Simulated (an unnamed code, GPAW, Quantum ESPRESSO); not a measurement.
# Bands by layer and vacuum level of the (111) face of bcc Li (12-atom slab), part 2 of 6

How far below the vacuum do the levels of the (111) face of bcc Li (12-atom slab) lie, and where along the normal do they sit?

unnamed code, Quantum ESPRESSO 7.5 and GPAW 26.7.0; DFT, PBE, plane-wave PAW, default files, scalar-relativistic (the session's first sound run).

So far, work function, upper face (eV): step 3 (relaxing the atoms) 2.93.

**4. Bands by layer**

The main run: bands along the zone's path, each state's share in the top and middle regions, the DOS and the planar potential.

Input file input.yaml:

```yaml
crystal:
  lattice:
    - [4.9628996544, 0.0, 0.0]
    - [2.4814498272, 4.2979971772, 0.0]
    - [0.0, 0.0, 24.1435241482]
  atoms:
    - { symbol: Li, position: [0.0, 0.0, 0.7272025909] }
    - { symbol: Li, position: [0.3333333333, 0.3333333333, 0.6807029064] }
    - { symbol: Li, position: [0.6666666667, 0.6666666667, 0.6499669002] }
    - { symbol: Li, position: [0.0, 0.0, 0.605477121] }
    - { symbol: Li, position: [0.3333333333, 0.3333333333, 0.562939091] }
    - { symbol: Li, position: [0.6666666667, 0.6666666667, 0.520979697] }
    - { symbol: Li, position: [0.0, 0.0, 0.479020303] }
    - { symbol: Li, position: [0.3333333333, 0.3333333333, 0.437060909] }
    - { symbol: Li, position: [0.6666666667, 0.6666666667, 0.394522879] }
    - { symbol: Li, position: [0.0, 0.0, 0.3500330998] }
    - { symbol: Li, position: [0.3333333333, 0.3333333333, 0.3192970936] }
    - { symbol: Li, position: [0.6666666667, 0.6666666667, 0.2727974091] }
kpoints:
  mp_grid: { grid: [12, 12, 1] }
scf:
  occupations: { method: fermi_dirac, width: 0.05 }
  n_extra_bands: 17
hamiltonian:
  xc: pbe
  pseudopotentials: { kind: paw }
output:
  forces: true
  write_potential: true
  volumetric_format: []
  efg: { contact_densities: true }
  dos:
    projected: true
    de: 0.05
    e_range: [-30, 12]
    method: { smearing: { sigma: 0.15, scheme: gaussian } }
  eigenstates:
    kpoints:
      - [-0.33333333, 0.33333333, 0.0]
      - [-0.375, 0.3125, 0.0]
      - [-0.41666667, 0.29166667, 0.0]
      - [-0.45833333, 0.27083333, 0.0]
      - [0.5, 0.25, 0.0]
      - [0.45833333, 0.22916667, 0.0]
      # [... 30 more points ...]
      - [-0.375, 0.25, 0.0]
      - [-0.35416667, 0.29166667, 0.0]
    e_range: [-8.0, 4.0]
    unfold:
      supercell_matrix: [[1, 0, 0], [0, 1, 0], [0, 0, 1]]
      layers:
        axis: 3
        edges: [0.107121, 0.372278, 0.400518, 0.599482, 0.627721, 0.892878]
```

Run with:

```console
$ dft run input.yaml --threads 4 --pin off --max-ram 12288MiB --backend cpu --events-out ev --progress --plain --runs-dir out
```

Numbers of over 12 decimals in the logs are rounded to 6 here.

What it wrote:

```text
[...]
Crystal: 12 atoms, lattice volume = 514.994 Å³
Basis set: ecut = 420 eV, 10083 PW (Γ), exchange–correlation on 72×72×324 points (8 copies of the dense FFT grid, shifted against one another)
Bands: 35, of which v1, the nominal top of the filled ones, is band 18 counted from 1 (17 counted from 0)
Symmetry: 12 space group operations
[...]
k-points: 19 of 144
[...]
SCF iter   1: F=—  HF=-2454.826484 eV  |F-HF|=—  |Δ(HF+E_count)|=         —  Δρ=8.04e-4  dr2=9.92e-2  ethr=1.77e-3  ⟨swp⟩=7.9  Hψ=3772  notcnv=0  defer=30
[...]
SCF iter   6: F=-2454.825421 eV  HF=-2454.825421 eV  |F-HF|=4.14e-8  |Δ(HF+E_count)|=   2.31e-7  Δρ=1.52e-6  dr2=3.66e-8  ethr=2.78e-10  ⟨swp⟩=19.1  Hψ=5050  notcnv=0
SCF 1 converged in 6 iterations: F = -2454.825421 eV  dr2 = 3.66e-8
[...]
SCF converged after 6 iterations
Free energy (F): -2454.825421 eV
[...]
Internal energy: -2454.777444 eV  (E = F + TS)
E sigma→0 (E₀):  -2454.801432 eV
Entropy (-TS):   -0.047977 eV (-3.998 meV/atom)
Fermi energy:    -0.939391 eV
[...]
--- Forces (eV/Å), atoms counted from 1 ---
  atom   1  Li    -0.00000000    -0.00000000    -0.01957168
  atom   2  Li     0.00000000    -0.00000000    -0.00865330
  atom   3  Li     0.00000000    -0.00000000    -0.00726822
  atom   4  Li     0.00000000    -0.00000000     0.00427944
  atom   5  Li    -0.00000000    -0.00000000    -0.10257225
  atom   6  Li    -0.00000000     0.00000000     0.04506149
  atom   7  Li    -0.00000000    -0.00000000    -0.04506149
  atom   8  Li    -0.00000000     0.00000000     0.10257225
  atom   9  Li     0.00000000     0.00000000    -0.00427944
  atom  10  Li     0.00000000     0.00000000     0.00726822
  atom  11  Li     0.00000000     0.00000000     0.00865330
  atom  12  Li    -0.00000000     0.00000000     0.01957168
  max |Σ_I F_I| component: 5.11e-18 eV/Å
[...]
atom   1  Li V_zz =    +0.032986   η = 0.0000   by run symmetry: allowed
            electrostatic potential = -158.332668 V   contact ρ = 94.736422 e/Å³
  atom   2  Li V_zz =    +0.068353   η = 0.0000   by run symmetry: allowed
            electrostatic potential = -159.167154 V   contact ρ = 94.809188 e/Å³
  atom   3  Li V_zz =    +0.016895   η = 0.0000   by run symmetry: allowed
            electrostatic potential = -159.330966 V   contact ρ = 94.706922 e/Å³
  atom   4  Li V_zz =    -0.019473   η = 0.0000   by run symmetry: allowed
            electrostatic potential = -159.459867 V   contact ρ = 94.696012 e/Å³
  atom   5  Li V_zz =    +0.010030   η = 0.0000   by run symmetry: allowed
            electrostatic potential = -159.363835 V   contact ρ = 94.736313 e/Å³
  atom   6  Li V_zz =    -0.008997   η = 0.0000   by run symmetry: allowed
            electrostatic potential = -159.350416 V   contact ρ = 94.702845 e/Å³
  atom   7  Li V_zz =    -0.008997   η = 0.0000   by run symmetry: allowed
            electrostatic potential = -159.350416 V   contact ρ = 94.702845 e/Å³
  atom   8  Li V_zz =    +0.010030   η = 0.0000   by run symmetry: allowed
            electrostatic potential = -159.363835 V   contact ρ = 94.736313 e/Å³
  atom   9  Li V_zz =    -0.019473   η = 0.0000   by run symmetry: allowed
            electrostatic potential = -159.459867 V   contact ρ = 94.696012 e/Å³
  atom  10  Li V_zz =    +0.016895   η = 0.0000   by run symmetry: allowed
            electrostatic potential = -159.330966 V   contact ρ = 94.706922 e/Å³
  atom  11  Li V_zz =    +0.068353   η = 0.0000   by run symmetry: allowed
            electrostatic potential = -159.167154 V   contact ρ = 94.809188 e/Å³
  atom  12  Li V_zz =    +0.032986   η = 0.0000   by run symmetry: allowed
            electrostatic potential = -158.332668 V   contact ρ = 94.736422 e/Å³
--- Band table (eV; the first three rows and the last of 19) ---
  k-point 0: bands = [... 14 lower, -3.1303, -2.1934, -1.2206, -0.1340, 0.8411, 1.4049, 1.4049, 1.5074, ... 13 higher]
  k-point 1: bands = [... 14 lower, -3.0871, -2.1489, -1.1772, -0.0984, 0.7231, 0.8526, 0.8526, 1.1734, ... 13 higher]
  k-point 2: bands = [... 14 lower, -2.9574, -2.0157, -1.0486, -0.0854, 0.0130, 0.3282, 0.3565, 0.8166, ... 13 higher]
  k-point 18: bands = [... 14 lower, -2.2515, -1.8498, -1.8498, -1.8349, -1.0813, -1.0813, -1.0438, -0.2230, ... 13 higher]
```

Wall time 8.2 s (4 threads of AMD EPYC 9R14 (Zen 4), shared host); peak memory 1.1 GiB; 31 s of CPU time.

Numbers from this step:

```
free energy                                    : -2454.8254 eV
energy at zero smearing                        : -2454.8014 eV
smearing term TS                               : 0.04798 eV
Fermi energy                                   : -0.9394 eV
share of occupied states in no projected shell : 0.0897 of the occupied states in the window
DOS at the Fermi level                         : 6.048 states/eV/cell
work function, upper face                      : 2.910 eV
work function, lower face                      : 2.910 eV
```

A(k,E), total over k along the path and E. Zero: Fermi level.

Ten even steps from '_' (0.02 eV⁻¹) to '@' (7.93 eV⁻¹), each cell a mean:
```
......::::::::--++++****==++**++++++++++++++======--::......
..........::------==##%%@@@@##**++==--------------::........
--------------::------++##**==------==----::::::::::--------
......::--::::----==++==--==++++==--::------------::::......
------::::::----==++--......::========----::::::------------
==------==--==++++--::......::::--======--====------------==
--========++++==....__________....--==------======++==------
======++++==::......................::--------::::--==++====
++++**==::::........__________......::::--------------==++++
**++--::::..............................::--------======++**
..::::::..................................::--====----::::..
______..::::..........................::::::....____________
__________..::::::::::......::::::::::....__________________
________________........::..........________________________
____________________________________________________________
____________________________________________________________
____________________________________________________________
____________________________________________________________
____________________________________________________________
____________________________________________________________
____________________________________________________________
____________________________________________________________
```
Columns: k along the path (Å⁻¹) from 0 to 2.00; rows upwards: E (eV) from -7.7 to 3.60.

A(k,E), top over k along the path and E. Zero: Fermi level.

Ten even steps from '_' (0.00 eV⁻¹) to '@' (2.09 eV⁻¹), each cell a mean:
```
::::::::::::::--====++**++****========++==++======--::::::::
......::::::------==**##@@%%****==----::----------::::......
++++++======----======++****==--========----------======++++
::::::--------====++++==----++++==------==========--::::::::
======--::------++==::......::--========----------==========
==----========++==--::::::::::::--==============------======
--==++====++++--........____......--==--==----====++====----
++====++++--::....::::::::::::::....::--------::::--==++++++
++++++--::..::......................::::::------------====++
====::::::..............................::------============
....::::......::....................::....::::--::::::......
______....::::........................::::....______________
____________....::::::::::::::::::::....____________________
__________________..............____________________________
____________________________________________________________
____________________________________________________________
____________________________________________________________
____________________________________________________________
____________________________________________________________
____________________________________________________________
____________________________________________________________
____________________________________________________________
```
Columns: k along the path (Å⁻¹) from 0 to 2.00; rows upwards: E (eV) from -7.7 to 3.60.

A(k,E), middle over k along the path and E. Zero: Fermi level.

Ten even steps from '_' (0.01 eV⁻¹) to '@' (2.54 eV⁻¹), each cell a mean:
```
..............--++****++==++**++====++++++++++++++++::......
__________..::::::--##%%##%%##**====----====++++--::________
____......::::::------++@@##------------::::::::::......____
____..::::::::------++++--==**==--::::::--------::::....____
::::::::::::----==**==......--++++==----::::::::::--::::::::
==------==--==++**--..........::==++++====--------::------==
--==++====++**++::..____________..--==--======++++++======--
++====++##**--......................----------::--==++++++++
==**##**--::::......____________....::--==----====--==++++==
%%**==::::..............................--====------==++##%%
::----::..................................::==++++++++==--::
____..::--::..........................::::--::........______
________..::----::::..........::::::--::..__________________
______________..::::::::----::::::..________________________
____________________________________________________________
____________________________________________________________
____________________________________________________________
____________________________________________________________
____________________________________________________________
____________________________________________________________
____________________________________________________________
____________________________________________________________
```
Columns: k along the path (Å⁻¹) from 0 to 2.00; rows upwards: E (eV) from -7.7 to 3.60.

Peaks of A(k,E) at the labelled points: for each region the eleven nearest the zero at most, each over 6 % of that point's highest, and the highest may be left out; weight and spread sum the levels within three half widths or 0.3 eV, so near peaks share levels. Peaks of the spectral function, the first 40 of 64 rows:

| point | weight on | E (eV) | A (1/eV) | weight near the peak | rms spread of levels (eV) |
| --- | --- | --- | --- | --- | --- |
| K | total | -1.3 | 5.933 | 6 | 0.204 |
| K | total | -0.92 | 6.107 | 6 | 0.204 |
| K | total | -0.14 | 5.429 | 3 | 0.018 |
| K | total | 0.72 | 4.166 | 3 | 0.156 |
| K | total | 1.38 | 2.529 | 2 | 0.183 |
| K | total | 2.36 | 3.456 | 2 | 0 |
| K | top | -1.26 | 1.073 | 1.358 | 0.191 |
| K | top | -0.92 | 1.704 | 1.358 | 0.191 |
| K | top | -0.14 | 1.527 | 0.847 | 0.017 |
| K | top | 0.74 | 1.121 | 0.874 | 0.164 |
| K | top | 1.02 | 1.039 | 1.216 | 0.285 |
| K | top | 1.38 | 0.857 | 0.722 | 0.183 |
| K | top | 2.38 | 1.5 | 0.89 | 0 |
| K | middle | -1.3 | 2.992 | 2.347 | 0.181 |
| K | middle | -0.12 | 2.169 | 1.233 | 0.018 |
| K | middle | 0.72 | 1.598 | 1.01 | 0.12 |
| K | middle | 2.36 | 0.263 | 0.115 | 0 |
| Γ | total | -3.32 | 2.009 | 2 | 0.203 |
| Γ | total | -2.96 | 2.078 | 2 | 0.203 |
| Γ | total | -2.2 | 1.873 | 1 | 0 |
| Γ | total | -1.26 | 1.834 | 1 | 0 |
| Γ | total | -0.28 | 1.846 | 1 | 0 |
| Γ | total | 0.8 | 1.955 | 1 | 0 |
| Γ | total | 1.82 | 2.736 | 3 | 0.266 |
| Γ | total | 2.44 | 8.008 | 10 | 0.232 |
| Γ | total | 2.84 | 10.04 | 10 | 0.232 |
| Γ | top | -2.94 | 0.585 | 0.443 | 0.186 |
| Γ | top | -2.2 | 0.58 | 0.317 | 0 |
| Γ | top | -1.26 | 0.529 | 0.288 | 0 |
| Γ | top | -0.28 | 0.59 | 0.325 | 0 |
| Γ | top | 0.8 | 0.663 | 0.357 | 0 |
| Γ | top | 1.8 | 0.75 | 0.648 | 0.282 |
| Γ | top | 2.84 | 2.754 | 2.385 | 0.212 |
| Γ | middle | -3.34 | 1.042 | 0.8 | 0.177 |
| Γ | middle | -2.2 | 0.647 | 0.35 | 0 |
| Γ | middle | -1.26 | 0.62 | 0.343 | 0 |
| Γ | middle | -0.28 | 0.429 | 0.218 | 0 |
| Γ | middle | 0.8 | 0.524 | 0.258 | 0 |
| Γ | middle | 2.4 | 3.631 | 3.219 | 0.218 |
| M | total | -1.78 | 4.012 | 4 | 0.202 |

* holds the states left over by the projection beside any projected weight of its own. DOS against E, zero at the Fermi level; read off at these points; values in states/eV/cell:

| E (eV) | total | Li 2s | Li 2p* |
| --- | --- | --- | --- |
| -5.22 | 0 | 0 | 0 |
| -4.92 | 0 | 0 | 0 |
| -4.62 | 0 | 0 | 0 |
| -4.22 | 0 | 0 | 0 |
| -3.92 | 0 | 0 | 0 |
| -3.62 | 0.00686 | 0.00685 | 1.4e-5 |
| -3.33 | 0.686 | 0.685 | 0.00167 |
| -3.02 | 1.44 | 1.43 | 0.00676 |
| -2.62 | 2.30 | 2.28 | 0.0229 |
| -2.33 | 2.31 | 2.27 | 0.0358 |
| -2.02 | 3.40 | 3.33 | 0.0738 |
| -1.73 | 4.00 | 3.86 | 0.134 |
| -1.43 | 3.49 | 3.31 | 0.176 |
| -1.02 | 4.28 | 3.96 | 0.324 |
| -0.72 | 4.95 | 4.40 | 0.549 |
| -0.42 | 4.75 | 3.96 | 0.786 |
| -0.12 | 6.35 | 4.86 | 1.48 |
| -0.03 | 6.07 | 4.49 | 1.58 |
| 0.28 | 7.03 | 3.91 | 3.12 |
| 0.47 | 7.28 | 3.45 | 3.83 |
| 0.57 | 7.17 | 3.13 | 4.04 |
| 0.88 | 7.18 | 2.40 | 4.78 |
| 1.18 | 5.37 | 1.87 | 3.49 |
| 1.48 | 4.76 | 1.51 | 3.25 |
| 1.77 | 6.04 | 1.55 | 4.49 |
| 1.88 | 5.71 | 1.53 | 4.18 |
| 2.17 | 3.94 | 1.19 | 2.75 |
| 2.48 | 7.28 | 2.53 | 4.75 |
| 2.77 | 4.32 | 0.693 | 3.63 |
| 3.08 | 4.98 | 1.09 | 3.89 |
| 3.48 | 9.52 | 2.04 | 7.48 |
| 3.58 | 10.2 | 2.03 | 8.14 |
| 3.77 | 8.82 | 1.39 | 7.43 |
| 4.08 | 9.68 | 1.52 | 8.16 |

This run's widths, added to any smearing of the DOS itself: Gaussian 0.35 eV, Lorentzian 0.2 eV. The intensity by binding energy, zero at the Fermi level; values in % of the maximum within 13 eV:

| binding energy (eV) | 21.2 eV | 100 eV | 1486.7 eV | 5950 eV |
| --- | --- | --- | --- | --- |
| -1.25 | 1.88 | 1.87 | 1.87 | 1.87 |
| -1.00 | 2.56 | 2.55 | 2.54 | 2.54 |
| -0.75 | 3.81 | 3.79 | 3.77 | 3.76 |
| -0.50 | 6.83 | 6.79 | 6.71 | 6.71 |
| -0.25 | 19.1 | 19.0 | 18.6 | 18.6 |
| 0.00 | 57.5 | 57.0 | 56.0 | 56.0 |
| 0.25 | 92.2 | 91.6 | 90.4 | 90.3 |
| 0.50 | 98.3 | 98.0 | 97.4 | 97.4 |
| 0.75 | 99.9 | 99.8 | 99.8 | 99.8 |
| 1.00 | 97.8 | 98.1 | 98.2 | 98.2 |
| 1.25 | 92.4 | 92.5 | 93.2 | 93.3 |
| 1.50 | 84.1 | 84.0 | 85.2 | 85.3 |
| 1.75 | 80.7 | 80.5 | 82.0 | 82.1 |
| 2.00 | 75.3 | 75.1 | 76.7 | 76.8 |
| 2.25 | 65.5 | 65.0 | 66.9 | 67.0 |
| 2.50 | 56.6 | 55.9 | 58.0 | 58.1 |
| 2.75 | 49.1 | 48.3 | 50.4 | 50.5 |
| 3.00 | 36.9 | 36.0 | 38.0 | 38.1 |
| 3.25 | 22.6 | 21.8 | 23.3 | 23.4 |
| 3.50 | 10.3 | 9.92 | 10.6 | 10.6 |
| 3.75 | 4.17 | 4.06 | 4.28 | 4.30 |
| 4.00 | 2.33 | 2.28 | 2.38 | 2.39 |
| 4.25 | 1.63 | 1.61 | 1.66 | 1.67 |
| 4.50 | 1.25 | 1.23 | 1.27 | 1.27 |
| 4.75 | 1.00 | 0.990 | 1.02 | 1.02 |
| 5.00 | 0.828 | 0.819 | 0.841 | 0.843 |

Maxima picked by a test of local sharpness, so broad peaks and shoulders can be missing; peaks within 0.45 eV of a curve's cut are left out. Valence peaks, by row:

| photon energy (eV) | binding energy (eV) | height (% of the maximum within 13 eV) | main shell | its share (%) |
| --- | --- | --- | --- | --- |
| 21.2 | 0.75 | 100 | Li 2s | 98.01 |
| 100 | 0.8 | 100 | Li 2s | 99.49 |
| 1487 | 0.8 | 100 | Li 2s | 99.96 |
| 5950 | 0.8 | 100 | Li 2s | 99.99 |

(Continued in part 3 of 6.)

[Logs are printed without paths, hosts, clocks, repeated set-up lines and the standing remarks that a program may print on its own settings, such as how far it seeks lower states.]

[Hosts, paths, dates, database ids (printed as entryN), source tags and the programs' standing remarks are cut or masked in the printed files.]

[Maps of the electrostatic potential energy from the unnamed code leave out the sawtooth potential of an applied field or a dipole correction, so their vacuum need not be flat; work functions include it.]
